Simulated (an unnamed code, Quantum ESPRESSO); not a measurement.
## Aluminum: vibrational entropy S against temperature, fitted and tested on a withheld row

System: Aluminum, 1 Al in the cell, space group Fm-3m. Cell as run: a = 2.811, b = 2.811, c = 2.811 Å, angles 60.0, 60.0, 60.0°, 1 atoms.

Method: DFT LDA, scalar-relativistic, plane waves, PseudoDojo norm-conserving pseudopotentials (Quantum ESPRESSO 7.5). Settings shared by all rows: cutoff 44 Ry, 16×16×16 k-mesh, Methfessel-Paxton occupations, smearing width 0.02 Ry, 4×4×4 q-mesh, acoustic sum rule “crystal”, DOS mesh 20×20×20. λ is 0.39 by Gaussian broadening on the dense mesh and 0.42 by the unnamed code's sums without a broadening; neither is converged in the meshes. These are harmonic frequencies at zero temperature: anharmonic shifts and linewidths and thermal expansion are left out. The cutoff lies under the value recommended for these files.

Harmonic thermodynamic functions per atom, summed over the density of states scaled to three modes an atom; melting is ignored.

The table, with one value held back:

```
temperature (K)  vibrational entropy S (J/mol-atom/K)
              0                                  0.00
             50                                  1.00
            100                                  6.08
            200                                 17.59
            300                                 26.35
            400                                 33.02
            500                                 38.35
            600                                     ?
            700                                 46.54
            800                                 49.81
            900                                 52.72
           1000                                 55.32
```

What vibrational entropy S should the row at temperature = 600 K hold? Fit a suitable law to the other rows.

**Law.** At high temperature the harmonic entropy is S = 3R [ln(T/θ₀) + 1] + b/T², with kθ₀ the geometric mean of ħω, so S − 3R ln T is a straight line in 1/T² (3R = 24.943 J/(mol K), T in K). Only rows from 300 K up are used. In symbols, S − 3R ln T = c0 + c1 (10⁴/T²), with vibrational entropy S in J/mol-atom/K.

**Fit.** Least squares on 7 rows: the means are 0.0388556 for 10⁴/T² and -116.678 for S − 3R ln T; the sums about the means are Sxx = 0.00819644 and Sxy = 0.085978. So c1 = Sxy/Sxx = 10.4897 and c0 = -116.678 − c1 × 0.0388556 = -117.085.

```csv
temperature (K),10⁴/T²,S − 3R ln T,computed,fit,computed − fit
300,0.11111,-115.9217,26.35,26.352,-0.002
400,0.0625,-116.4275,33.02,33.018,0.002
500,0.04,-116.6635,38.35,38.348,0.002
700,0.020408,-116.8662,46.54,46.535,0.005
800,0.015625,-116.9269,49.81,49.816,-0.006
900,0.012346,-116.9549,52.72,52.719,0.001
1000,0.01,-116.9829,55.32,55.323,-0.003
```

The intercept is 3R (1 − ln θ₀), so θ₀ = exp(1 − c0/3R) = 297 K, or 206 cm⁻¹.

**Prediction.** At temperature = 600 K, 10⁴/T² = 0.027778, the fit gives S − 3R ln T = -116.7936, so the law predicts 42.768 J/mol-atom/K. The computed value is 42.77 J/mol-atom/K, within one unit of its last digit of the prediction. The row lies between fitted rows, so this is an interpolation.

Wall times in the study that this comes from, which may hold more runs than are used here (LDA, Al, 1 atom, k-mesh 16×16×16, cutoff 44 Ry, q-mesh 4×4×4), on shared hosts:

| program | run | hardware | wall time |
| --- | --- | --- | --- |
| Quantum ESPRESSO's ph.x | phonons by linear response | 2 MPI ranks of Intel Xeon Platinum 8488C (Sapphire Rapids) | 8.7 min |
| Quantum ESPRESSO's matdyn.x | phonon density of states, Eliashberg function | 1 thread of Intel Xeon Platinum 8488C (Sapphire Rapids) | 16 s |

Each time is that of one step. Some steps read the files of earlier runs, which need not all be listed here.

[Host names and launcher messages were left out of these logs when they were recorded.]

[Logs are printed without paths, hosts, clocks, repeated set-up lines and the standing remarks that a program may print on its own settings, such as how far it seeks lower states.]

[Hosts, paths, dates, database ids (printed as entryN), source tags and the programs' standing remarks are cut or masked in the printed files.]
